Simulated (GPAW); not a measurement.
# AlSn3P (model structure): convergence and level of theory in optics

Aim: to see which settings the spectrum of AlSn3P (model structure) depends on, and what each costs. The cell was made here by substitution or stacking, whether or not such a phase is known. It was built so: All N replaced by P and Ti replaced by Sn in the Pm-3m structure of Ti3AlN. The cell given below was relaxed beforehand with the unnamed code.

Method: DFT, RPBE, plane-wave PAW (GPAW data sets), scalar-relativistic, RPA, optical limit, in GPAW 26.7.0.

This is a report of a sequence of runs, with most program output left out.

## 1. The structure

Symmetry: Pm-3m, No. 221, cubic system. Conventional cell: a = 5.271 Å, b = 5.271 Å, c = 5.271 Å, α = 90.00°, β = 90.00°, γ = 90.00°. Nearest to Sn lie 2 P at 2.64 Å. Nearest to P lie 6 Sn at 2.64 Å. Nearest to Al lie 12 Sn at 3.73 Å. All N replaced by P and Ti replaced by Sn in the Pm-3m structure of Ti3AlN. Farther neighbours are not listed.

Coordinates:

```xyz
5
Lattice="5.2709 0.0000 0.0000 0.0000 5.2709 0.0000 0.0000 0.0000 5.2709" Properties=species:S:1:pos:R:3 pbc="T T T"
Sn    5.2709    2.6354    2.6354
Sn    2.6354    2.6354    5.2709
Sn    2.6354    0.0000    2.6354
P     2.6354    2.6354    2.6354
Al    0.0000    0.0000    0.0000
```

## 2. Bands for the response

The response needs many more empty bands than the density does.

This step: DFT, RPBE, plane-wave PAW (GPAW data sets), scalar-relativistic, bands at fixed density (GPAW 26.7.0).

File nscf.py:

```python
from ase.dft.bandgap import bandgap
from gpaw import GPAW, FermiDirac

calc = GPAW('gs.gpw').fixed_density(kpts={'size': (6, 6, 6), 'gamma': True}, nbands=60, convergence={'bands': 54},
                                    occupations=FermiDirac(0.05), txt='nscf.txt')
print('gap (eV)', bandgap(calc, output=None)[0])
print('direct gap (eV)', bandgap(calc, direct=True, output=None)[0])
calc.write('full.gpw', mode='all')
```

Started as:

```
$ OMP_NUM_THREADS=1 python nscf.py
```

It took 63 s on 1 thread of Arm Neoverse V2, shared host; peak memory 0.23 GiB.

## 3. Dielectric function, RPA

Transitions between filled and empty bands, summed over the zone, give the optical response, so mesh, band count and broadening shape it.

The induced potential is part of this response.

This step: DFT, RPBE, plane-wave PAW (GPAW data sets), scalar-relativistic, RPA, optical limit (GPAW 26.7.0).

File df.py:

```python
from gpaw.response.df import DielectricFunction

df = DielectricFunction('full.gpw', frequencies={'type': 'nonlinear', 'domega0': 0.03, 'omega2': 8},
                        ecut=80,
                        eta=0.1,
                        nbands=54,
                        rate=0.2,
                        txt='df.txt')
for direction in ['x']:
    df.get_dielectric_function(xc='RPA', direction=direction, filename=f'df_{direction}.csv')
```

Started as:

```
$ OMP_NUM_THREADS=1 python df.py
```

Elapsed: 23 s, on 1 thread; peak memory 1.5 GiB.

Sum at mesh points, not converged in k. Im ε, E ∥ x against photon energy; read off at these points:

| photon energy (eV) | Im ε, E ∥ x |
| --- | --- |
| 0.75 | 74.5 |
| 1.00 | 73.4 |
| 1.25 | 36.8 |
| 1.50 | 24.4 |
| 1.75 | 19.3 |
| 2.00 | 13.9 |
| 2.25 | 6.75 |
| 2.50 | 4.67 |
| 2.75 | 3.72 |
| 3.00 | 3.59 |
| 3.25 | 2.14 |
| 3.50 | 2.21 |
| 3.75 | 2.54 |
| 4.00 | 2.45 |
| 4.25 | 3.14 |
| 4.50 | 2.63 |
| 4.75 | 3.06 |
| 5.00 | 3.04 |
| 5.25 | 2.75 |
| 5.50 | 2.87 |
| 5.75 | 2.14 |
| 6.00 | 1.41 |
| 6.25 | 0.995 |
| 6.50 | 0.909 |
| 6.75 | 0.901 |
| 7.00 | 1.00 |
| 7.25 | 0.927 |
| 7.50 | 0.753 |
| 7.75 | 0.889 |
| 8.00 | 0.910 |
| 8.25 | 0.857 |
| 8.50 | 0.708 |
| 8.75 | 0.754 |
| 9.00 | 0.764 |
| 9.25 | 0.762 |
| 9.50 | 0.744 |
| 9.75 | 0.621 |
| 10.00 | 0.520 |
| 10.25 | 0.515 |
| 10.50 | 0.608 |
| 10.75 | 0.576 |
| 11.00 | 0.410 |
| 11.25 | 0.414 |
| 11.50 | 0.360 |
| 11.75 | 0.374 |
| 12.00 | 0.385 |
| 12.25 | 0.423 |
| 12.50 | 0.396 |
| 12.75 | 0.316 |
| 13.00 | 0.326 |
| 13.25 | 0.290 |
| 13.50 | 0.282 |

The Im ε, E ∥ x has a distinct peak at 1.01 eV. 

## 4. Carrier damping, 0.01 eV

The carriers' scattering rate is a typed number in the Drude term.

Changes to df.py since step 3:

```diff
@@ -6,3 +6,3 @@
                         nbands=54,
-                        rate=0.2,
+                        rate=0.01,
                         txt='df.txt')
```

Started as:

```
$ OMP_NUM_THREADS=1 python df.py
```

It took 23 s on 1 thread; peak memory 1.5 GiB.

The Im ε has structure finer than the step of the table below, so its rows give means over 0.5 eV, whole bins alone (the curve runs from 0.619 to 13.5 eV). Peaks (eV: height): carrier damping, 0.01 eV 1.01: 62.0.

The runs together. Im ε against photon energy; means over each step:

| photon energy (eV) | base run | carrier damping, 0.01 eV |
| --- | --- | --- |
| 1.0 | 62.9 | 49.0 |
| 1.5 | 24.6 | 20.5 |
| 2.0 | 14.4 | 12.7 |
| 2.5 | 4.90 | 4.03 |
| 3.0 | 3.25 | 2.75 |
| 3.5 | 2.28 | 1.97 |
| 4.0 | 2.65 | 2.44 |
| 4.5 | 2.78 | 2.63 |
| 5.0 | 2.98 | 2.88 |
| 5.5 | 2.69 | 2.61 |
| 6.0 | 1.50 | 1.44 |
| 6.5 | 0.903 | 0.854 |
| 7.0 | 0.951 | 0.912 |
| 7.5 | 0.843 | 0.811 |
| 8.0 | 0.888 | 0.862 |
| 8.5 | 0.756 | 0.734 |
| 9.0 | 0.760 | 0.742 |
| 9.5 | 0.736 | 0.720 |
| 10.0 | 0.534 | 0.521 |
| 10.5 | 0.580 | 0.568 |
| 11.0 | 0.445 | 0.435 |
| 11.5 | 0.379 | 0.370 |
| 12.0 | 0.387 | 0.380 |
| 12.5 | 0.380 | 0.373 |
| 13.0 | 0.320 | 0.313 |

## 5. Another setting tried

In this try the input is made faulty on purpose, to show what that does.

Changes to df.py since step 4:

```diff
@@ -6,3 +6,4 @@
                         nbands=54,
-                        rate=0.01,
+                        rate=0.2,
+                        intraband=False,
                         txt='df.txt')
```

Started as:

```
$ OMP_NUM_THREADS=1 python df.py
```

Run time: 23 s. Hardware: 1 thread; peak memory 1.5 GiB.

The run finished. A setting was moved off its sound value on purpose, so it serves as a test and not as the result.

The fault put into the input: the carriers' term left out of a metal.

The base run's input doesn't have this fault.

The Im ε has structure finer than the step of the table below, so its rows give means over 0.5 eV, whole bins alone (the curve runs from 0.619 to 13.5 eV). Peaks (eV: height): this run 1.01: 61.3.

The runs together. Table of Im ε by photon energy; means over each step:

| photon energy (eV) | sound run | this run |
| --- | --- | --- |
| 1.0 | 62.9 | 48.2 |
| 1.5 | 24.6 | 20.3 |
| 2.0 | 14.4 | 12.6 |
| 2.5 | 4.90 | 3.99 |
| 3.0 | 3.25 | 2.72 |
| 3.5 | 2.28 | 1.95 |
| 4.0 | 2.65 | 2.43 |
| 4.5 | 2.78 | 2.63 |
| 5.0 | 2.98 | 2.87 |
| 5.5 | 2.69 | 2.61 |
| 6.0 | 1.50 | 1.43 |
| 6.5 | 0.903 | 0.852 |
| 7.0 | 0.951 | 0.910 |
| 7.5 | 0.843 | 0.809 |
| 8.0 | 0.888 | 0.861 |
| 8.5 | 0.756 | 0.733 |
| 9.0 | 0.760 | 0.741 |
| 9.5 | 0.736 | 0.719 |
| 10.0 | 0.534 | 0.520 |
| 10.5 | 0.580 | 0.568 |
| 11.0 | 0.445 | 0.434 |
| 11.5 | 0.379 | 0.369 |
| 12.0 | 0.387 | 0.379 |
| 12.5 | 0.380 | 0.372 |
| 13.0 | 0.320 | 0.313 |

## 6. ALDA kernel

The adiabatic LDA kernel adds short-range exchange and correlation to the response; in crystals it binds no excitons.

This step: DFT, RPBE, plane-wave PAW (GPAW data sets), scalar-relativistic, linear-response TDDFT with the ALDA kernel, optical limit (GPAW 26.7.0).

Changes to df.py since step 5:

```diff
@@ -7,5 +7,4 @@
                         rate=0.2,
-                        intraband=False,
                         txt='df.txt')
 for direction in ['x']:
-    df.get_dielectric_function(xc='RPA', direction=direction, filename=f'df_{direction}.csv')
+    df.get_dielectric_function(xc='ALDA', direction=direction, filename=f'df_{direction}.csv')
```

Started as:

```
$ OMP_NUM_THREADS=1 python df.py
```

The job ended after 42 s (1 thread; peak memory 2.9 GiB).

The runs together. The Im ε by photon energy; read off at these points:

| photon energy (eV) | base run | ALDA kernel |
| --- | --- | --- |
| 1.0 | 73.4 | 74.3 |
| 1.5 | 24.4 | 24.4 |
| 2.0 | 13.9 | 13.9 |
| 2.5 | 4.67 | 4.68 |
| 3.0 | 3.59 | 3.68 |
| 3.5 | 2.21 | 2.29 |
| 4.0 | 2.45 | 2.55 |
| 4.5 | 2.63 | 2.75 |
| 5.0 | 3.04 | 3.23 |
| 5.5 | 2.87 | 2.92 |
| 6.0 | 1.41 | 1.41 |
| 6.5 | 0.909 | 0.950 |
| 7.0 | 1.00 | 1.06 |
| 7.5 | 0.753 | 0.808 |
| 8.0 | 0.910 | 0.964 |
| 8.5 | 0.708 | 0.743 |
| 9.0 | 0.764 | 0.800 |
| 9.5 | 0.744 | 0.765 |
| 10.0 | 0.520 | 0.540 |
| 10.5 | 0.608 | 0.626 |
| 11.0 | 0.410 | 0.419 |
| 11.5 | 0.360 | 0.372 |
| 12.0 | 0.385 | 0.404 |
| 12.5 | 0.396 | 0.362 |
| 13.0 | 0.326 | 0.329 |
| 13.5 | 0.282 | 0.290 |

The Im ε (base run) has a distinct peak at 1.01 eV. 

## 7. Coarser mesh, 4×4×4

A change of the response mesh tests the sum over the zone.

This step: DFT, RPBE, plane-wave PAW (GPAW data sets), scalar-relativistic, bands at fixed density (GPAW 26.7.0).

Changes to nscf.py since step 2:

```diff
@@ -3,3 +3,3 @@
 
-calc = GPAW('gs.gpw').fixed_density(kpts={'size': (6, 6, 6), 'gamma': True}, nbands=60, convergence={'bands': 54},
+calc = GPAW('gs.gpw').fixed_density(kpts={'size': (4, 4, 4), 'gamma': True}, nbands=60, convergence={'bands': 54},
                                     occupations=FermiDirac(0.05), txt='nscf.txt')
```

Started as:

```
$ OMP_NUM_THREADS=1 python nscf.py
```

Run time: 31 s. Hardware: 1 thread; peak memory 0.2 GiB.

## 8. Dielectric function on the coarser mesh, 4×4×4

This step: DFT, RPBE, plane-wave PAW (GPAW data sets), scalar-relativistic, RPA, optical limit (GPAW 26.7.0).

Changes to df.py since step 6:

```diff
@@ -9,2 +9,2 @@
 for direction in ['x']:
-    df.get_dielectric_function(xc='ALDA', direction=direction, filename=f'df_{direction}.csv')
+    df.get_dielectric_function(xc='RPA', direction=direction, filename=f'df_{direction}.csv')
```

Started as:

```
$ OMP_NUM_THREADS=1 python df.py
```

Elapsed: 18 s, on 1 thread; peak memory 1.5 GiB.

The sum runs over mesh points 0.30 Å⁻¹ apart with no interpolation, so peaks are partly noise of the mesh, and the Drude plasma energy, a sum over the Fermi surface, isn't converged.

The Im ε has structure finer than the step of the table below, so its rows give means over 0.5 eV, whole bins alone (the curve runs from 0.619 to 13.5 eV). Peaks (eV: height): dielectric function on the coarser mesh, 4×4×4 0.72: 216.

The runs together. Im ε against photon energy; means over each step:

| photon energy (eV) | base run | dielectric function on the coarser mesh, 4×4×4 |
| --- | --- | --- |
| 1.0 | 62.9 | 95.3 |
| 1.5 | 24.6 | 23.9 |
| 2.0 | 14.4 | 8.52 |
| 2.5 | 4.90 | 4.57 |
| 3.0 | 3.25 | 2.84 |
| 3.5 | 2.28 | 2.16 |
| 4.0 | 2.65 | 2.30 |
| 4.5 | 2.78 | 2.74 |
| 5.0 | 2.98 | 1.92 |
| 5.5 | 2.69 | 1.51 |
| 6.0 | 1.50 | 1.45 |
| 6.5 | 0.903 | 1.19 |
| 7.0 | 0.951 | 0.993 |
| 7.5 | 0.843 | 0.777 |
| 8.0 | 0.888 | 1.09 |
| 8.5 | 0.756 | 0.716 |
| 9.0 | 0.760 | 0.637 |
| 9.5 | 0.736 | 0.715 |
| 10.0 | 0.534 | 0.604 |
| 10.5 | 0.580 | 0.422 |
| 11.0 | 0.445 | 0.438 |
| 11.5 | 0.379 | 0.440 |
| 12.0 | 0.387 | 0.361 |
| 12.5 | 0.380 | 0.322 |
| 13.0 | 0.320 | 0.245 |

## 9. Summary of results

What this shows: The carriers' damping of 0.2 eV is typed, not computed; it shapes the response at the lowest energies. Spin-orbit coupling is left out although heavy atoms are present. The curves end at 14 eV, about where the summed bands run out. GPAW's carrier term has the form −ωp²/(ω + i·rate)², which damps like twice the rate and fails at low energy, so the curves leave the lowest energies out. In the base run the sum runs over mesh points 0.20 Å⁻¹ apart with no interpolation, so peaks are partly noise of the mesh, and the Drude plasma energy, a sum over the Fermi surface, isn't converged.

[Machine, clock and banner lines and Python warnings are left out of the logs.]

[Logs are printed without paths, hosts, clocks, repeated set-up lines and the standing remarks that a program may print on its own settings, such as how far it seeks lower states.]

[Hosts, paths, dates, database ids (printed as entryN), source tags and the programs' standing remarks are cut or masked in the printed files.]
